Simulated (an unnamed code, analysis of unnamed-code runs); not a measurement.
# monolayer YCl3 with V_Cl (site 2), part 2 of 2

Question: what does V_Cl (site 2) cost in monolayer YCl3, which spin state does it take, and where do its states lie against the vacuum level? Model: a cell of 32 host atoms with 1 Cl taken out, with vacuum above and below.

unnamed code; plane-wave PAW DFT, PBE; supercells relaxed in a periodic cell with vacuum, the primitive cell and the final single points with the Coulomb interaction cut along the normal.

So far. Step 4 (Band edges against the vacuum level): No search for the edges ended, so they are those of this mesh alone, and the true gap can be smaller. The valence top lies 8.39 eV and the conduction bottom 3.26 eV below the vacuum level: a gap of 5.13 eV. Step 5 (Relaxing the neutral defect): With the common shift of the atoms taken out, the largest displacement is 0.35 Å, and the sheet with its defect is 0.34 Å thicker than the perfect one.

## 6. Energies and states on the vacuum scale

Single points with the cut-off give energies without the images along the normal, and levels against the vacuum; the images in the plane remain.

The cell differs from the one that the last finished run ended in (c 17.000 → 33.000 Å).

q0_M1.point.pbe/input.yaml

```yaml
crystal:
  lattice:
    - [13.96059212, -0.01668892, 0.0]
    - [-6.95462082, 12.10502624, 0.0]
    - [0.0, 0.0, 33.0]
  atoms:
    - { symbol: "Y", position: [0.35374697, 0.02069537, 0.50017696] }
    - { symbol: "Y", position: [0.01896686, 0.3509354, 0.50011157] }
    - { symbol: Cl, position: [-0.00486403, -0.00247874, 0.544129] }
    - { symbol: Cl, position: [0.18235313, 0.37490525, 0.54785041] }
    - { symbol: Cl, position: [0.37046979, 0.19079171, 0.54294454] }
    - { symbol: Cl, position: [0.3881921, 0.40136194, 0.45325624] }
    - { symbol: Cl, position: [-0.00495397, 0.18348687, 0.45412623] }
    - { symbol: Cl, position: [0.18719507, -0.00342471, 0.45387456] }
    - { symbol: "Y", position: [0.35301674, 0.52708954, 0.5053218] }
    - { symbol: "Y", position: [0.0202488, 0.85279399, 0.49956606] }
    - { symbol: Cl, position: [-0.00639585, 0.49315296, 0.54615473] }
    - { symbol: Cl, position: [0.18626565, 0.87862542, 0.54621457] }
    - { symbol: Cl, position: [0.37278754, 0.68584681, 0.55433493] }
    - { symbol: Cl, position: [0.370829, 0.86730125, 0.45755366] }
    - { symbol: Cl, position: [0.00177966, 0.68591073, 0.45495918] }
    - { symbol: Cl, position: [0.1893644, 0.50432693, 0.45753511] }
    - { symbol: "Y", position: [0.84736666, 0.0138749, 0.49849202] }
    - { symbol: "Y", position: [0.51957445, 0.35776084, 0.49853258] }
    - { symbol: Cl, position: [0.49301384, -0.00354374, 0.54792222] }
    - { symbol: Cl, position: [0.68380063, 0.37416516, 0.5440957] }
    - { symbol: Cl, position: [0.86544258, 0.18104794, 0.54287395] }
    - { symbol: Cl, position: [0.87666188, 0.37532362, 0.45380367] }
    - { symbol: Cl, position: [0.49736891, 0.1879495, 0.45417524] }
    - { symbol: Cl, position: [0.67239006, -0.02997322, 0.45320049] }
    - { symbol: "Y", position: [0.85338743, 0.51908247, 0.49954207] }
    - { symbol: "Y", position: [0.51173135, 0.84441441, 0.50530498] }
    - { symbol: Cl, position: [0.50434023, 0.50435955, 0.54608638] }
    - { symbol: Cl, position: [0.68577821, 0.86711044, 0.54602785] }
    - { symbol: Cl, position: [0.87407394, 0.68596725, 0.54478913] }
    - { symbol: Cl, position: [0.87466019, 0.87149004, 0.45327446] }
    - { symbol: Cl, position: [0.68898783, 0.50035432, 0.45332849] }
  periodic: [true, true, false]
basis:
  ecutwfc: 420
  xc_grid: 2
hamiltonian:
  xc: pbe
  pseudopotentials: { kind: paw, paw: { folder: soft_1 } }
kpoints:
  mp_grid: { grid: [2, 2, 1] }
magnetization:
  spin_polarized: true
  initial_magnetization: 1
  spin_locking: { lock_magnetization: hard }
scf:
  occupations: { method: fixed }
  max_iter: 100
output:
  forces: true
  eigenvalues: true
  eigenstates: { localisation: true }
  populations: true
  band_densities: [{ bands: [v1, v1] }, { bands: [c1, c1] }]
  write_density: true
  write_potential: true
  volumetric_format: npy
checkpoint:
  write: "../q0_M1.point.pbe.run"
  compress: false
  write_wavefunctions: false
  write_every: 100000
```

The run is started by

```sh
> dft run input.yaml --threads 32 --pin off --max-ram 84787MiB --backend cuda --events-out ev --progress --plain --runs-dir out --max-vram 78GiB
```

Run time: 9.8 s. Hardware: 1 × NVIDIA GB200 with 32 threads of Arm Neoverse V2, shared host; peak memory 4.5 GiB; 1.7 min of CPU time.

With the cut-off the largest force on the relaxed structure is 0.011 eV/Å, so the structure stays at rest.

States next to the filling edge at the first k-point, on the run's own zero (eigenstates.tsv). The participation number counts the atoms that a state is spread over, of 31; bands count from 0.

| spin | band | energy (eV) | occupation | participation | largest share on | share |
| --- | --- | --- | --- | --- | --- | --- |
| down | 118 | -8.411 | 1.00 | 18.1 | Cl20 | 0.10 |
| down | 119 | -8.407 | 1.00 | 12.1 | Cl22 | 0.14 |
| down | 120 | -8.400 | 1.00 | 9.9 | Cl15 | 0.20 |
| down | 121 | -8.388 | 1.00 | 15.2 | Cl23 | 0.12 |
| down | 122 | -8.381 | 1.00 | 14.7 | Cl13 | 0.15 |
| down | 123 | -8.357 | 1.00 | 16.7 | Cl14 | 0.10 |
| down | 124 | -3.496 | 0.00 | 6.4 | Y9 | 0.27 |
| down | 125 | -3.223 | 0.00 | 15.4 | Y17 | 0.12 |
| down | 126 | -3.179 | 0.00 | 10.2 | Y25 | 0.19 |
| down | 127 | -3.139 | 0.00 | 11.9 | Y10 | 0.17 |
| down | 128 | -3.123 | 0.00 | 12.5 | Y1 | 0.12 |
| up | 119 | -8.408 | 1.00 | 12.0 | Cl22 | 0.14 |
| up | 120 | -8.400 | 1.00 | 9.7 | Cl15 | 0.20 |
| up | 121 | -8.389 | 1.00 | 15.2 | Cl23 | 0.12 |
| up | 122 | -8.382 | 1.00 | 14.9 | Cl13 | 0.15 |
| up | 123 | -8.359 | 1.00 | 16.6 | Cl14 | 0.10 |
| up | 124 | -4.538 | 1.00 | 3.4 | Y26 | 0.38 |
| up | 125 | -3.351 | 0.00 | 8.8 | Y9 | 0.22 |
| up | 126 | -3.182 | 0.00 | 10.5 | Y25 | 0.19 |
| up | 127 | -3.168 | 0.00 | 11.1 | Y10 | 0.18 |
| up | 128 | -3.156 | 0.00 | 11.9 | Y26 | 0.18 |
| up | 129 | -3.155 | 0.00 | 11.9 | Y1 | 0.14 |

Under PBE at the first k-point of a 2×2×1 Γ-centred mesh, the highest filled state is spin up, spread over 3 of 31 atoms, and the lowest empty one, 1.04 eV above it, is spin down, spread over 6 of 31 atoms.

The largest moments in the atoms' spheres: Y9 0.12, Y26 0.12, Cl13 0.02, Cl4 0.01, Cl19 0.01, Y2 0.00 μB.

Formation energy from total energies, with Cl (Cl2 molecule) as references:

| total moment (μB) | formation energy (eV) |
| --- | --- |
| 1 | 4.21 |

At the limits that the elements set: 4.21 eV (Cl-rich) and 1.07 eV (Y-rich); other compounds of these elements are not counted.

Levels in the gap that spread over about a quarter of the atoms at most (wider ones, and those within about 0.1 eV of an edge, are left out):

| spin | occupation | above the perfect sheet's valence top (eV) | atoms it spreads over |
| --- | --- | --- | --- |
| down | 0.00 | 4.89 | 6.4 |
| up | 1.00 | 3.85 | 3.4 |

## 7. Outcome

* valence top of the perfect sheet below vacuum: 8.39 eV
* gap of the perfect sheet (PBE), on this mesh alone: 5.13 eV
* largest displacement, common shift taken out: 0.35 Å
* atoms nearest to the centre: Y 2.71, Y 2.71, Cl 3.47, Cl 3.47, Cl 3.73, Cl 3.75, Cl 3.75 Å
* formation energy, elements as references (PBE): 4.21 eV
* moment of the lowest state among those obtained: 1 μB
* levels over 0.1 eV inside the gap, on about a quarter of the atoms or fewer: 2

Under PBE the neutral defect costs 4.21 eV against the perfect sheet and the elements' reference phases, with the moment held at 1 μB, the only one obtained. 2 localised Kohn–Sham levels lie inside the gap, counting those on about a quarter of the atoms or fewer and clear of the band edges; the highest filled one is 3.85 eV above the valence top; the lowest empty one is 0.23 eV below the conduction bottom. What this leaves open: the images lie 14.0 Å apart in the plane; semilocal functionals make the gap too small and spread bound carriers; Kohn–Sham levels are not transition levels, and excitons, strong in sheets, are left out; the binding of the gas molecule that sets a chemical potential is uncorrected; a free-standing sheet, no substrate.

[Logs are printed without paths, hosts, clocks, repeated set-up lines and the standing remarks that a program may print on its own settings, such as how far it seeks lower states.]

[Hosts, paths, dates, database ids (printed as entryN), source tags and the programs' standing remarks are cut or masked in the printed files.]

[Maps of the electrostatic potential energy from the unnamed code leave out the sawtooth potential of an applied field or a dipole correction, so their vacuum need not be flat.]
